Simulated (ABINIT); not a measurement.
**Quasiparticle gap of MgO (P6_3/mmc) in ABINIT**

Aim: the G0W0 gap of MgO (P6_3/mmc) on LDA, step by step.

Method: LDA and many-body steps on it, plane waves, in ABINIT 10.8.3.

**1. The starting structure**

It takes space group P6_3/mmc (No. 194, hexagonal). Conventional cell: a = 3.486 Å, b = 3.486 Å, c = 4.178 Å, α = 90.00°, β = 90.00°, γ = 120.00°. Nearest to Mg lie 5 O at 2.01 to 2.09 Å. O has 5 Mg at 2.01 to 2.09 Å nearest. Farther neighbours and most contacts between anions are not listed.

The cell and positions are those that the Materials Project relaxed with its own functionals (PBE, PBE+U or r2SCAN), kept fixed. This is not the form that MgO usually takes at ambient conditions.

**2. Ground state**

This step: ABINIT 10.8.3; DFT, LDA, plane waves, norm-conserving pseudopotentials.

The ground-state density comes first.

File run.abi:

```
acell 3*1.0 Angstrom
rprim 
  3.486377862706 0.000000000024 0.000000000000
  -1.743188931373 3.019291796283 0.000000000000
  0.000000000000 0.000000000000 4.178041220000
ntypat 2
znucl 12 8
natom 4
typat 1 1 2 2
xred 
  0.666666666667 0.333333333333 0.750000000000
  0.333333333333 0.666666666667 0.250000000000
  0.666666666667 0.333333333333 0.250000000000
  0.333333333333 0.666666666667 0.750000000000
pp_dirpath "pseudos"
pseudos "Mg.upf, O.upf"
ecut 38
ngkpt 6 6 6
nshiftk 1
shiftk 0 0 0
kptopt 1
chksymbreak 0
nband 22
occopt 1
tolvrs 1e-10
nstep 60
prtwf 0
indata_prefix "in"
outdata_prefix "out"
tmpdata_prefix "tmp"
```

On the command line:

```console
OMP_NUM_THREADS=1 mpirun -n 8 abinit run.abi > log
```

Numbers of over 12 decimals in the logs are rounded to 6 here.

Output:

```text
.Version 10.8.3 of ABINIT. v10.8.2 released Aug 2026.

 Symmetries : space group P6_3/m m c (#194); Bravais hP (primitive hexag.)
================================================================================
 Values of the parameters that define the memory need of the present run
     intxc =       0    ionmov =       0      iscf =       7    lmnmax =       5
     lnmax =       5     mgfft =      45  mpssoang =       3    mqgrid =    3001
     natom =       4  nloc_mem =       1    nspden =       1   nspinor =       1
    nsppol =       1      nsym =      24    n1xccc =    2501    ntypat =       2
    occopt =       1   xclevel =       1
-    mband =          22        mffmem =           1         mkmem =           4
       mpw =        3336          nfft =       72000          nkpt =          28
================================================================================
  Rough estimation (10% accuracy) of disk space for files :
================================================================================

--------------------------------------------------------------------------------
------------- Echo of variables that govern the present computation ------------
--------------------------------------------------------------------------------
 -outvars: echo values of preprocessed input variables --------
            acell      1.8897261259E+00  1.8897261259E+00  1.8897261259E+00 Bohr

      chksymbreak           0
             ecut      3.80000000E+01 Hartree
-          fftalg         312

              ixc       -1012
              kpt      0.00000000E+00  0.00000000E+00  0.00000000E+00
                       1.66666667E-01  0.00000000E+00  0.00000000E+00
                       3.33333333E-01  0.00000000E+00  0.00000000E+00
                       5.00000000E-01  0.00000000E+00  0.00000000E+00
                       1.66666667E-01  1.66666667E-01  0.00000000E+00
                       3.33333333E-01  1.66666667E-01  0.00000000E+00
                       3.33333333E-01  3.33333333E-01  0.00000000E+00
                       0.00000000E+00  0.00000000E+00  1.66666667E-01
                       1.66666667E-01  0.00000000E+00  1.66666667E-01
   [... 17 further rows ...]
                       3.33333333E-01  1.66666667E-01  5.00000000E-01
                       3.33333333E-01  3.33333333E-01  5.00000000E-01
         kptrlatt        6    0    0      0    6    0      0    0    6
          kptrlen      3.95297960E+01
P           mkmem           4
            natom           4
            nband          22
            ngfft          40      40      45
             nkpt          28
            nstep          60
             nsym          24
           ntypat           2
              occ      2.000000  2.000000  2.000000  2.000000  2.000000  2.000000
                       2.000000  2.000000  2.000000  2.000000  2.000000  2.000000
                       2.000000  2.000000  2.000000  2.000000  0.000000  0.000000
                       0.000000  0.000000  0.000000  0.000000
            prtwf           0
            rprim      3.4863778627E+00  2.4000000000E-11  0.0000000000E+00
[...]
spgroup         194

           tolvrs      1.00000000E-10

             xred      6.6666666667E-01  3.3333333333E-01  7.5000000000E-01
[...]
znucl       12.00000    8.00000

================================================================================

 chkinp: Checking input parameters for consistency.

================================================================================
== DATASET  1 ==================================================================
-   mpi_nproc: 8, omp_nthreads: 1 (-1 if OMP is not activated)

--- !DatasetInfo
iteration_state: {dtset: 1, }
dimensions: {natom: 4, nkpt: 28, mband: 22, nsppol: 1, nspinor: 1, nspden: 1, mpw: 3336, }
cutoff_energies: {ecut:  38.0, pawecutdg:  -1.0, }
electrons: {nelect:   3.20000000E+01, charge:   0.00000000E+00, occopt:   1.00000000E+00, tsmear:   1.00000000E-02, }

 Real(R)+Recip(G) space primitive vectors, cartesian coordinates (Bohr,Bohr^-1):
 R(1)=  6.5882993  0.0000000  0.0000000  G(1)=  0.1517842  0.0876327  0.0000000
 R(2)= -3.2941497  5.7056346  0.0000000  G(2)=  0.0000000  0.1752653  0.0000000
 R(3)=  0.0000000  0.0000000  7.8953536  G(3)=  0.0000000  0.0000000  0.1266568
 Unit cell volume ucvol=  2.9678973E+02 bohr^3
 Angles (23,13,12)=  9.00000000E+01  9.00000000E+01  1.20000000E+02 degrees

 getcut: wavevector=  0.0000  0.0000  0.0000  ngfft=  40  40  45
         ecut(hartree)=     38.000   => boxcut(ratio)=   2.00828

--- Pseudopotential description ------------------------------------------------
- Mg Generated using ONCVPSP code by D. R. Hamann
- 12.00000  10.00000  180309                  znucl, zion, pspdat
12 -1012 1 -1 1510                            pspcod,pspxc,lmax,lloc,mmax
     nproj     2     2     0
  pspatm : epsatm=    9.23542517
         --- l  ekb(1:nproj) -->
[...]
pspatm: atomic psp has been read  and splines computed

- O Generated using ONCVPSP code by D. R. Hamann
-  8.00000   6.00000  201201                  znucl, zion, pspdat
12 -1012 2 -1 926                             pspcod,pspxc,lmax,lloc,mmax
     nproj     2     2     1
  pspatm : epsatm=    6.27558587
[...]
solver: {iscf: 7, nstep: 60, nline: 4, wfoptalg: 0, }
tolerances: {tolvrs: 1.00E-10, }

     iter   Etot(hartree)      deltaE(h)  residm     vres2
 ETOT  1  -151.49857675018    -1.515E+02 1.060E-01 9.478E+02
 ETOT  2  -151.50180768647    -3.231E-03 5.146E-02 9.898E+02
 ETOT  3  -151.81747876743    -3.157E-01 7.998E-03 1.834E+01
 ETOT  4  -151.82233283943    -4.854E-03 1.937E-03 6.119E-01
 ETOT  5  -151.82248406095    -1.512E-04 2.316E-03 4.100E-02
 ETOT  6  -151.82249328534    -9.224E-06 6.542E-04 8.436E-04
 ETOT  7  -151.82249351366    -2.283E-07 3.566E-04 1.675E-05
 ETOT  8  -151.82249351790    -4.244E-09 2.126E-04 2.890E-08
 ETOT  9  -151.82249351793    -2.032E-11 7.849E-05 1.991E-10
 ETOT 10  -151.82249351792     3.894E-12 1.423E-04 1.047E-12

 At SCF step   10       vres2   =  1.05E-12 < tolvrs=  1.00E-10 =>converged.

 Cartesian components of stress tensor (hartree/bohr^3)
  sigma(1 1)=  1.70735639E-04  sigma(3 2)=  0.00000000E+00
  sigma(2 2)=  1.70735639E-04  sigma(3 1)=  0.00000000E+00
  sigma(3 3)=  1.76788904E-04  sigma(2 1)= -2.97553980E-15

--- !ResultsGS
iteration_state: {dtset: 1, }
comment   : Summary of ground state results
lattice_vectors:
- [  6.5882993,   0.0000000,   0.0000000, ]
- [ -3.2941497,   5.7056346,   0.0000000, ]
- [  0.0000000,   0.0000000,   7.8953536, ]
lattice_lengths: [   6.58830,    6.58830,    7.89535, ]
lattice_angles: [ 90.000,  90.000, 120.000, ] # degrees, (23, 13, 12)
lattice_volume:   2.9678973E+02
convergence: {deltae:  3.894E-12, res2:  1.047E-12, residm:  1.423E-04, diffor: null, }
etotal    :  -1.51822494E+02
entropy   :   0.00000000E+00
fermie    :   1.07305311E-01
cartesian_stress_tensor: # hartree/bohr^3
- [  1.70735639E-04,  -2.97553980E-15,   0.00000000E+00, ]
- [ -2.97553980E-15,   1.70735639E-04,   0.00000000E+00, ]
- [  0.00000000E+00,   0.00000000E+00,   1.76788904E-04, ]
pressure_GPa:  -5.0826E+00
xred      :
- [  6.6667E-01,   3.3333E-01,   7.5000E-01, Mg]
- [  3.3333E-01,   6.6667E-01,   2.5000E-01, Mg]
- [  6.6667E-01,   3.3333E-01,   2.5000E-01,  O]
- [  3.3333E-01,   6.6667E-01,   7.5000E-01,  O]
cartesian_forces: # hartree/bohr
- [ -1.59648870E-30,   1.45633842E-29,   1.36416700E-28, ]
- [  6.06665704E-30,  -1.64068506E-29,  -1.36416700E-28, ]
- [ -1.18140163E-29,   1.29042645E-30,  -0.00000000E+00, ]
- [  7.34384800E-30,   5.53039907E-31,  -0.00000000E+00, ]
force_length_stats: {min:   7.36464232E-30, max:   1.37533651E-28, mean:   7.34959328E-29, }

 Integrated electronic density in atomic spheres:
 ------------------------------------------------
 Atom  Sphere_radius  Integrated_density
[...]
4        2.00000          6.27526816
================================================================================

 ----iterations are completed or convergence reached----

 Mean square residual over all n,k,spin=   40.189E-08; max=  14.226E-05
 reduced coordinates (array xred) for    4 atoms
       0.666666666667      0.333333333333      0.750000000000
       0.333333333333      0.666666666667      0.250000000000
       0.666666666667      0.333333333333      0.250000000000
       0.333333333333      0.666666666667      0.750000000000
 rms dE/dt=  4.4307E-28; max dE/dt=  1.0771E-27; dE/dt below (all hartree)
    1       0.000000000000     -0.000000000000     -0.000000000000
    2      -0.000000000000      0.000000000000      0.000000000000
    3       0.000000000000     -0.000000000000      0.000000000000
    4      -0.000000000000      0.000000000000      0.000000000000

 cartesian coordinates (angstrom) at end:
    1      1.743189     1.006431     3.133531
    2     -1.333e-11     2.012861     1.044510
    3      1.743189     1.006431     1.044510
    4     -1.333e-11     2.012861     3.133531

 cartesian forces (hartree/bohr) at end:
    1     -0.000000     0.000000     0.000000
    2      0.000000    -0.000000    -0.000000
    3     -0.000000     0.000000    -0.000000
    4      0.000000     0.000000    -0.000000
 frms,max,avg= 5.6225095E-29 1.3641670E-28   0.000E+00  0.000E+00  0.000E+00 h/b

 cartesian forces (eV/Angstrom) at end:
    1     -0.000000     0.000000     0.000000
    2      0.000000    -0.000000    -0.000000
    3     -0.000000     0.000000    -0.000000
    4      0.000000     0.000000    -0.000000
 frms,max,avg= 2.8912106E-27 7.0148288E-27   0.000E+00  0.000E+00  0.000E+00 e/A
 length scales=  1.889726125908  1.889726125908  1.889726125908 bohr
              =  1.000000000000  1.000000000000  1.000000000000 angstroms
 prteigrs : about to open file out_EIG
 Fermi (or HOMO) energy (hartree) =   0.10731   Average Vxc (hartree)=  -0.40101
 Eigenvalues (hartree) for nkpt=  28  k points:
 kpt#   1, nband= 22, wtk=  0.00463, kpt=  0.0000  0.0000  0.0000 (reduced coord)
  -2.51969   -2.51919   -1.32457   -1.32385   -1.32385   -1.32282   -1.32282   -1.32170
  -0.50254   -0.44847   -0.02726    0.04350    0.04350    0.07801    0.07801    0.10731
   0.23102    0.44784    0.55092    0.55979    0.55979    0.67389
 prteigrs : prtvol=0 or 1, do not print more k-points.

--- !EnergyTerms
iteration_state     : {dtset: 1, }
comment             : Components of total free energy in Hartree
kinetic             :  9.02558112140113E+01
hartree             :  4.82316956968540E+01
xc                  : -2.38486793522920E+01
Ewald energy        : -8.55100303193723E+01
psp_core            :  3.34480817719619E+00
local_psp           : -1.42448212667400E+02
non_local_psp       : -4.18478862669188E+01
total_energy        : -1.51822493517921E+02
total_energy_eV     : -4.13130051194410E+03
band_energy         : -2.74012727464359E+01

 Cartesian components of stress tensor (hartree/bohr^3)
  sigma(1 1)=  1.70735639E-04  sigma(3 2)=  0.00000000E+00
  sigma(2 2)=  1.70735639E-04  sigma(3 1)=  0.00000000E+00
  sigma(3 3)=  1.76788904E-04  sigma(2 1)= -2.97553980E-15

-Cartesian components of stress tensor (GPa)         [Pressure= -5.0826E+00 GPa]
- sigma(1 1)=  5.02321592E+00  sigma(3 2)=  0.00000000E+00
- sigma(2 2)=  5.02321592E+00  sigma(3 1)=  0.00000000E+00
- sigma(3 3)=  5.20130913E+00  sigma(2 1)= -8.75434034E-11

== END DATASET(S) ==============================================================
================================================================================

 -outvars: echo values of variables after computation  --------
           etotal     -1.5182249352E+02
            nband          22
             nkpt          28
          spgroup         194
 [... the other variables as echoed above ...]

 Calculation completed.
```

Elapsed: 10 s, on 8 MPI ranks of Arm Neoverse V2, shared host; peak memory 0.58 GiB; 83 s of CPU time.

Numbers from this step:

| Property | Result |
| --- | --- |
| total energy | -4131.3005 eV |
| gap | 3.366 eV |
| k of the valence top | 0, 0, 0 |
| k of the conduction bottom | 0, 0, 0 |
| least direct gap | 3.366 eV |
| pressure | -5.083 GPa |

The gap is direct, at Γ.

The cutoff was set for levels, not for stress, so the pressure can be off by some GPa.

[end of part 1 of 3]

[Paths, hosts, dates, memory and timing lines, banners, echoed tables and standing remarks are left out of the program output.]

[Logs are printed without paths, hosts, clocks, repeated set-up lines and the standing remarks that a program may print on its own settings, such as how far it seeks lower states.]

[Runs of the session that timed out or met a known fault of the program may be left out.]

[Hosts, paths, dates, database ids (printed as entryN), source tags and the programs' standing remarks are cut or masked in the printed files.]

[G0W0 gaps are taken among the corrected bands and points alone; a level outside them can change the order at an edge.]

[Where the unnamed code stands beside ABINIT at settings called matched, ABINIT's density can come from a denser mesh and the files from another edition; pairs whose starting gaps differed by over 0.03 eV were left out, so agreement reads better than it is.]
